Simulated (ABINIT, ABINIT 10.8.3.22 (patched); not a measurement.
**BaLiF3 (Pm-3m): changed settings of a GW run in ABINIT**

A base run on BaLiF3 (Pm-3m), then changed inputs.

Program: ABINIT 10.8.3.22 (patched build). Level of theory: LDA and many-body steps on it, plane waves. Results are calculated unless marked as measured.

### 1. Set-up

It takes space group Pm-3m (No. 221, cubic). Conventional cell: a = 3.989 Å, b = 3.989 Å, c = 3.989 Å, α = 90.00°, β = 90.00°, γ = 90.00°. Nearest to Ba lie 12 F at 2.82 Å. Nearest to Li lie 6 F at 1.99 Å. Nearest to F lie 2 Li at 1.99 Å and 4 Ba at 2.82 Å. Farther neighbours and most contacts between anions are not listed.

The cell and positions are those that the Materials Project relaxed with its own functionals (PBE, PBE+U or r2SCAN), kept fixed. Spin-orbit coupling is left out unless a step names it.

### 2. Screening, 2×2×2 mesh, 38 bands, screening to 87.1 eV

This step: ABINIT 10.8.3.22 (patched build); RPA screening on LDA, plane waves, norm-conserving pseudopotentials.

The RPA dielectric matrix is built and inverted for each q.

run.abi

```
acell 3*1.0 Angstrom
rprim 
  3.988581640000 0.000000000000 0.000000000000
  0.000000000000 3.988581640000 0.000000000000
  0.000000000000 0.000000000000 3.988581640000
ntypat 3
znucl 56 3 9
natom 5
typat 1 2 3 3 3
xred 
  0.000000000000 0.000000000000 0.000000000000
  0.500000000000 0.500000000000 0.500000000000
  0.000000000000 0.500000000000 0.500000000000
  0.500000000000 0.500000000000 0.000000000000
  0.500000000000 0.000000000000 0.500000000000
pp_dirpath "pseudos"
pseudos "Ba.upf, Li.upf, F.upf"
ecut 36
ngkpt 2 2 2
nshiftk 1
shiftk 0 0 0
kptopt 1
chksymbreak 0
istwfk *1
occopt 1
irdwfk 1
optdriver 3
nband 38
ecuteps 3.2
inclvkb 2
awtr 1
symchi 1
indata_prefix "in"
outdata_prefix "out"
tmpdata_prefix "tmp"
```

Launch:

```
abinit run.abi > log
```

Log:

```text
.Version 10.8.3.22 of ABINIT. v10.8.2 released Aug 2026.

 Symmetries : space group Pm -3 m (#221); Bravais cP (primitive cubic)
[... echo of the input left out ...]
== DATASET  1 ==================================================================
-   mpi_nproc: 1, omp_nthreads: -1 (-1 if OMP is not activated)

--- !DatasetInfo
iteration_state: {dtset: 1, }
dimensions: {natom: 5, nkpt: 4, mband: 38, nsppol: 1, nspinor: 1, nspden: 1, mpw: 4468, }
cutoff_energies: {ecut:  36.0, pawecutdg:  -1.0, }
electrons: {nelect:   3.40000000E+01, charge:   0.00000000E+00, occopt:   1.00000000E+00, tsmear:   1.00000000E-02, }

 SCREENING: Calculation of the susceptibility and dielectric matrices

 Based on a program developped by R.W. Godby, V. Olevano, G. Onida, and L. Reining.
 Incorporated in ABINIT by V. Olevano, G.-M. Rignanese, and M. Torrent.
.Using double precision arithmetic ; gwpc =  8

[... cell and pseudopotentials left out ...]
--------------------------------------------------------------------------------

 ==== K-mesh for the wavefunctions ====
 Number of points in the irreducible wedge :     4
[... list of points left out ...]
 Together with 48 symmetry operations and time-reversal symmetry
 yields     8 points in the full Brillouin Zone.

 ==== Q-mesh for the screening function ====
 Number of points in the irreducible wedge :     4
[... list of points left out ...]
 Together with 48 symmetry operations and time-reversal symmetry
 yields     8 points in the full Brillouin Zone.

 setmesh: FFT mesh size selected  =    27x   27x   27
          total number of points  =        19683

 vcoul_init : cutoff-mode = AUXILIARY_FUNCTION
 q-points for optical limit:   1
     1)      0.000010    0.000020    0.000030

- screening: taking advantage of time-reversal symmetry
- Maximum band index for partially occupied states nbvw = 17
- Remaining bands to be divided among processors   nbcw = 21
- Number of bands treated by each node ~21

 Number of electrons calculated from density =   34.0000; Expected =   34.0000
 average of density, n =  0.079401
 r_s =    1.4433
 omega_plasma =   27.1812 [eV]

 calculating chi0 at frequencies [eV] :
  1    0.000000E+00    0.000000E+00
  2    0.000000E+00    2.718123E+01

--------------------------------------------------------------------------------
  q-point number  1        q = ( 0.000000, 0.000000, 0.000000) [r.l.u.]
--------------------------------------------------------------------------------
[... chi0 elements left out ...]
 For q-point:  0.000010 0.000020 0.000030
  dielectric constant =   2.6361
  dielectric constant without local fields =   2.8203

  Average fulfillment of the sum rule on Im[epsilon] for q-point    1 :     23.86  [%]
[... wings left out ...]
  q-point number  2        q = ( 0.500000, 0.000000, 0.000000) [r.l.u.]
--------------------------------------------------------------------------------
[... chi0 elements left out ...]
  Average fulfillment of the sum rule on Im[epsilon] for q-point    2 :     35.52  [%]

 [... 2 further q-points ...]
```

Elapsed: 6.3 s, on 1 MPI rank of Arm Neoverse V2, shared host; peak memory 0.18 GiB.

This step gave:

```yaml
eps_infinity_with_local_fields_on_this_mesh_along_the_program_s_q_direction: 2.636
the_same_without_local_fields: 2.820
plasma_frequency: 27.18 eV
plane_waves_in_the_screening_matrix: 123
```

Local fields lower ε∞ by 7 %. On a Γ-centred mesh this coarse the value itself is usually too large, while a short band sum pulls it down.

### 3. Base

The self-energy is evaluated for the states that the input lists, and the levels follow from it, in one-shot runs by the linearised quasiparticle equation.

This step: G0W0 on LDA, plane waves, norm-conserving pseudopotentials.

run.abi, as its differences from that of step 2:

```diff
@@ -26,8 +26,15 @@
 irdwfk 1
-optdriver 3
+optdriver 4
 nband 38
+gwcalctyp 0
+ecutsigx 36
+symsigma 1
+nkptgw 1
+kptgw 
+  0.0000000000 0.0000000000 0.0000000000
+bdgw 
+  15 19
 ecuteps 3.2
-inclvkb 2
-awtr 1
-symchi 1
+irdscr 1
+ppmodel 1
 indata_prefix "in"
```

Launch:

```
abinit run.abi > log
```

Log:

```text
.Version 10.8.3.22 of ABINIT. v10.8.2 released Aug 2026.

 Symmetries : space group Pm -3 m (#221); Bravais cP (primitive cubic)
[... echo of the input left out ...]
== DATASET  1 ==================================================================
-   mpi_nproc: 1, omp_nthreads: -1 (-1 if OMP is not activated)

--- !DatasetInfo
iteration_state: {dtset: 1, }
dimensions: {natom: 5, nkpt: 4, mband: 38, nsppol: 1, nspinor: 1, nspden: 1, mpw: 4468, }
cutoff_energies: {ecut:  36.0, pawecutdg:  -1.0, }
electrons: {nelect:   3.40000000E+01, charge:   0.00000000E+00, occopt:   1.00000000E+00, tsmear:   1.00000000E-02, }

 SIGMA: Calculation of the GW corrections

 Based on a program developped by R.W. Godby, V. Olevano, G. Onida, and L. Reining.
 Incorporated in ABINIT by V. Olevano, G.-M. Rignanese, and M. Torrent.
.Using double precision arithmetic ; gwpc =  8

[... cell and pseudopotentials left out ...]
--------------------------------------------------------------------------------

 ==== K-mesh for the wavefunctions ====
 Number of points in the irreducible wedge :     4
[... list of points left out ...]
 Together with 48 symmetry operations and time-reversal symmetry
 yields     8 points in the full Brillouin Zone.

 ==== Q-mesh for screening function ====
 Number of points in the irreducible wedge :     4
[... list of points left out ...]
 Together with 48 symmetry operations and time-reversal symmetry
 yields     8 points in the full Brillouin Zone.

 vcoul_init : cutoff-mode = AUXILIARY_FUNCTION
 q-points for optical limit:   1
     1)      0.000010    0.000020    0.000030
 setmesh: FFT mesh size selected  =    45x   45x   45
          total number of points  =        91125

 Number of electrons calculated from density =   34.0000; Expected =   34.0000
 average of density, n =  0.079401
 r_s =    1.4433
 omega_plasma =   27.1812 [eV]

 === KS Band Gaps ===
  >>>> For spin  1
   Minimum direct gap =   6.5504 [eV], located at k-point      :   0.0000  0.0000  0.0000
   Fundamental gap    =   6.5504 [eV], Top of valence bands at :   0.0000  0.0000  0.0000
                                       Bottom of conduction at :   0.0000  0.0000  0.0000
 SIGMA fundamental parameters:
 PLASMON POLE MODEL  1
 number of plane-waves for SigmaX                 4385
 number of plane-waves for SigmaC and W            123
 number of plane-waves for wavefunctions          4385
 number of bands                                    38
 number of independent spin polarizations            1
 number of spinorial components                      1
 number of k-points in IBZ                           4
 number of q-points in IBZ                           4
 number of symmetry operations                      48
 number of k-points in BZ                            8
 number of q-points in BZ                            8
 number of frequencies for dSigma/dE                 9
 frequency step for dSigma/dE [eV]                0.25
 number of omega for Sigma on real axis              0
 max omega for Sigma on real axis  [eV]           0.00
 zcut for avoiding poles [eV]                     0.10

 EPSILON^-1 parameters (SCR file):
 dimension of the eps^-1 matrix on file            123
 dimension of the eps^-1 matrix used               123
 number of plane-waves for wavefunctions          4385
 number of bands                                    38
 number of q-points in IBZ                           4
 number of frequencies                               2
 number of real frequencies                          1
 number of imag frequencies                          1

 matrix elements of self-energy operator (all in [eV])

 Perturbative Calculation

--- !SelfEnergy_ee
iteration_state: {dtset: 1, }
kpoint     : [   0.000,    0.000,    0.000, ]
spin       : 1
KS_gap     :    6.550
QP_gap     :   10.475
Delta_QP_KS:    3.924
data: !SigmaeeData |
     Band     E0 <VxcDFT>   SigX SigC(E0)      Z dSigC/dE  Sig(E)    E-E0       E
       15   1.789 -22.500 -29.824   5.368   0.802  -0.246 -24.069  -1.570   0.220
       16   1.789 -22.500 -29.824   5.368   0.802  -0.246 -24.069  -1.570   0.220
       17   1.789 -22.500 -29.824   5.368   0.802  -0.246 -24.069  -1.570   0.220
       18   8.340 -10.222  -4.967  -2.590   0.883  -0.132  -7.868   2.355  10.694
       19   8.340 -10.222  -4.967  -2.590   0.883  -0.132  -7.868   2.355  10.694

== END DATASET(S) ==============================================================
================================================================================

 -outvars: echo values of variables after computation  --------
           etotal      0.0000000000E+00
            nband          38
             nkpt           4
          spgroup         221
 [... the other variables as echoed above ...]

 Calculation completed.
```

The job ended after 3.1 s (1 MPI rank; peak memory 0.22 GiB).

This step gave:

```
G0W0 gap on the points computed              : 10.47 eV
starting gap on the mesh                     : 6.550 eV
k of the valence top                         : 0, 0, 0
k of the conduction bottom                   : 0, 0, 0
Z at the valence top                         : 0.802
Z at the conduction bottom                   : 0.883
least direct G0W0 gap on the computed points : 10.47 eV
```

The gap on the mesh goes from 6.55 eV to 10.47 eV, a correction of +3.92 eV.

### 4. Exchange cutoff

run.abi, as its differences from that of step 3:

```diff
@@ -29,3 +29,3 @@
 gwcalctyp 0
-ecutsigx 36
+ecutsigx 72
 symsigma 1
```

Launch:

```
abinit run.abi > log
```

Log:

```text
.Version 10.8.3.22 of ABINIT. v10.8.2 released Aug 2026.

 Symmetries : space group Pm -3 m (#221); Bravais cP (primitive cubic)
[... echo of the input left out ...]
== DATASET  1 ==================================================================
-   mpi_nproc: 1, omp_nthreads: -1 (-1 if OMP is not activated)

--- !DatasetInfo
iteration_state: {dtset: 1, }
dimensions: {natom: 5, nkpt: 4, mband: 38, nsppol: 1, nspinor: 1, nspden: 1, mpw: 4468, }
cutoff_energies: {ecut:  36.0, pawecutdg:  -1.0, }
electrons: {nelect:   3.40000000E+01, charge:   0.00000000E+00, occopt:   1.00000000E+00, tsmear:   1.00000000E-02, }

 SIGMA: Calculation of the GW corrections

 Based on a program developped by R.W. Godby, V. Olevano, G. Onida, and L. Reining.
 Incorporated in ABINIT by V. Olevano, G.-M. Rignanese, and M. Torrent.
.Using double precision arithmetic ; gwpc =  8

[... cell and pseudopotentials left out ...]
--------------------------------------------------------------------------------

 ==== K-mesh for the wavefunctions ====
 Number of points in the irreducible wedge :     4
[... list of points left out ...]
 Together with 48 symmetry operations and time-reversal symmetry
 yields     8 points in the full Brillouin Zone.

 ==== Q-mesh for screening function ====
 Number of points in the irreducible wedge :     4
[... list of points left out ...]
 Together with 48 symmetry operations and time-reversal symmetry
 yields     8 points in the full Brillouin Zone.

 vcoul_init : cutoff-mode = AUXILIARY_FUNCTION
 q-points for optical limit:   1
     1)      0.000010    0.000020    0.000030
 setmesh: FFT mesh size selected  =    50x   50x   50
          total number of points  =       125000

 Number of electrons calculated from density =   34.0000; Expected =   34.0000
[...]
number of q-points in IBZ                           4
 number of symmetry operations                      48
 number of k-points in BZ                            8
 number of q-points in BZ                            8
 number of frequencies for dSigma/dE                 9
 frequency step for dSigma/dE [eV]                0.25
 number of omega for Sigma on real axis              0
 max omega for Sigma on real axis  [eV]           0.00
 zcut for avoiding poles [eV]                     0.10

 EPSILON^-1 parameters (SCR file):
 dimension of the eps^-1 matrix on file            123
 dimension of the eps^-1 matrix used               123
 number of plane-waves for wavefunctions          4385
 number of bands                                    38
 number of q-points in IBZ                           4
 number of frequencies                               2
 number of real frequencies                          1
 number of imag frequencies                          1

 matrix elements of self-energy operator (all in [eV])

 Perturbative Calculation

--- !SelfEnergy_ee
iteration_state: {dtset: 1, }
kpoint     : [   0.000,    0.000,    0.000, ]
spin       : 1
KS_gap     :    6.550
QP_gap     :   10.483
Delta_QP_KS:    3.932
data: !SigmaeeData |
     Band     E0 <VxcDFT>   SigX SigC(E0)      Z dSigC/dE  Sig(E)    E-E0       E
       15   1.789 -22.500 -29.834   5.368   0.802  -0.246 -24.077  -1.578   0.212
       16   1.789 -22.500 -29.834   5.368   0.802  -0.246 -24.077  -1.578   0.212
       17   1.789 -22.500 -29.834   5.368   0.802  -0.246 -24.077  -1.578   0.212
       18   8.340 -10.222  -4.967  -2.590   0.883  -0.132  -7.868   2.355  10.694
       19   8.340 -10.222  -4.967  -2.590   0.883  -0.132  -7.868   2.355  10.694

== END DATASET(S) ==============================================================
================================================================================

 -outvars: echo values of variables after computation  --------
           etotal      0.0000000000E+00
            nband          38
             nkpt           4
          spgroup         221
 [... the other variables as echoed above ...]

 Calculation completed.
```

Run time: 3.7 s. Hardware: 1 MPI rank; peak memory 0.3 GiB.

Numbers from this step:

* G0W0 gap on the points computed: 10.48 eV
* starting gap on the mesh: 6.550 eV
* k of the valence top: 0, 0, 0
* k of the conduction bottom: 0, 0, 0
* Z at the valence top: 0.802
* Z at the conduction bottom: 0.883
* least direct G0W0 gap on the computed points: 10.48 eV

### 5. Fewer bands in the self-energy

run.abi, as its differences from that of step 4:

```diff
@@ -27,5 +27,5 @@
 optdriver 4
-nband 38
+nband 23
 gwcalctyp 0
-ecutsigx 72
+ecutsigx 36
 symsigma 1
```

Launch:

```
abinit run.abi > log
```

Log:

```text
.Version 10.8.3.22 of ABINIT. v10.8.2 released Aug 2026.

 Symmetries : space group Pm -3 m (#221); Bravais cP (primitive cubic)
[... echo of the input left out ...]
== DATASET  1 ==================================================================
-   mpi_nproc: 1, omp_nthreads: -1 (-1 if OMP is not activated)

--- !DatasetInfo
iteration_state: {dtset: 1, }
dimensions: {natom: 5, nkpt: 4, mband: 23, nsppol: 1, nspinor: 1, nspden: 1, mpw: 4468, }
cutoff_energies: {ecut:  36.0, pawecutdg:  -1.0, }
electrons: {nelect:   3.40000000E+01, charge:   0.00000000E+00, occopt:   1.00000000E+00, tsmear:   1.00000000E-02, }

 SIGMA: Calculation of the GW corrections

 Based on a program developped by R.W. Godby, V. Olevano, G. Onida, and L. Reining.
 Incorporated in ABINIT by V. Olevano, G.-M. Rignanese, and M. Torrent.
.Using double precision arithmetic ; gwpc =  8

[... cell and pseudopotentials left out ...]
--------------------------------------------------------------------------------

 ==== K-mesh for the wavefunctions ====
 Number of points in the irreducible wedge :     4
[... list of points left out ...]
 Together with 48 symmetry operations and time-reversal symmetry
 yields     8 points in the full Brillouin Zone.

 ==== Q-mesh for screening function ====
 Number of points in the irreducible wedge :     4
[... list of points left out ...]
 Together with 48 symmetry operations and time-reversal symmetry
 yields     8 points in the full Brillouin Zone.

 vcoul_init : cutoff-mode = AUXILIARY_FUNCTION
 q-points for optical limit:   1
     1)      0.000010    0.000020    0.000030
 setmesh: FFT mesh size selected  =    45x   45x   45
          total number of points  =        91125

 Number of electrons calculated from density =   34.0000; Expected =   34.0000
[...]
number of q-points in IBZ                           4
 number of symmetry operations                      48
 number of k-points in BZ                            8
 number of q-points in BZ                            8
 number of frequencies for dSigma/dE                 9
 frequency step for dSigma/dE [eV]                0.25
 number of omega for Sigma on real axis              0
 max omega for Sigma on real axis  [eV]           0.00
 zcut for avoiding poles [eV]                     0.10

 EPSILON^-1 parameters (SCR file):
 dimension of the eps^-1 matrix on file            123
 dimension of the eps^-1 matrix used               123
 number of plane-waves for wavefunctions          4385
 number of bands                                    38
 number of q-points in IBZ                           4
 number of frequencies                               2
 number of real frequencies                          1
 number of imag frequencies                          1

 matrix elements of self-energy operator (all in [eV])

 Perturbative Calculation

--- !SelfEnergy_ee
iteration_state: {dtset: 1, }
kpoint     : [   0.000,    0.000,    0.000, ]
spin       : 1
KS_gap     :    6.550
QP_gap     :   10.970
Delta_QP_KS:    4.420
data: !SigmaeeData |
     Band     E0 <VxcDFT>   SigX SigC(E0)      Z dSigC/dE  Sig(E)    E-E0       E
       15   1.789 -22.500 -29.824   5.697   0.807  -0.239 -23.813  -1.314   0.476
       16   1.789 -22.500 -29.824   5.697   0.807  -0.239 -23.813  -1.314   0.476
       17   1.789 -22.500 -29.824   5.697   0.807  -0.239 -23.813  -1.314   0.476
       18   8.340 -10.222  -4.967  -1.805   0.900  -0.111  -7.116   3.106  11.446
       19   8.340 -10.222  -4.967  -1.805   0.900  -0.111  -7.116   3.106  11.446

== END DATASET(S) ==============================================================
================================================================================

 -outvars: echo values of variables after computation  --------
           etotal      0.0000000000E+00
            nband          23
             nkpt           4
          spgroup         221
 [... the other variables as echoed above ...]

 Calculation completed.
```

Wall time 2.9 s (1 MPI rank); peak memory 0.21 GiB.

Numbers from this step:

| Property | Result |
| --- | --- |
| G0W0 gap on the points computed | 10.97 eV |
| starting gap on the mesh | 6.550 eV |
| k of the valence top | 0, 0, 0 |
| k of the conduction bottom | 0, 0, 0 |
| Z at the valence top | 0.807 |
| Z at the conduction bottom | 0.9 |
| least direct G0W0 gap on the computed points | 10.97 eV |

(Part 1 of 2 ends here.)

[Paths, hosts, dates, memory and timing lines, banners, echoed tables and standing remarks are left out of the program output.]

[Logs are printed without paths, hosts, clocks, repeated set-up lines and the standing remarks that a program may print on its own settings, such as how far it seeks lower states.]

[Runs of the session that timed out or met a known fault of the program may be left out.]

[Hosts, paths, dates, database ids (printed as entryN), source tags and the programs' standing remarks are cut or masked in the printed files.]

[G0W0 gaps are taken among the corrected bands and points alone; a level outside them can change the order at an edge.]

[Where the unnamed code stands beside ABINIT at settings called matched, ABINIT's density can come from a denser mesh and the files from another edition; pairs whose starting gaps differed by over 0.03 eV were left out, so agreement reads better than it is.]
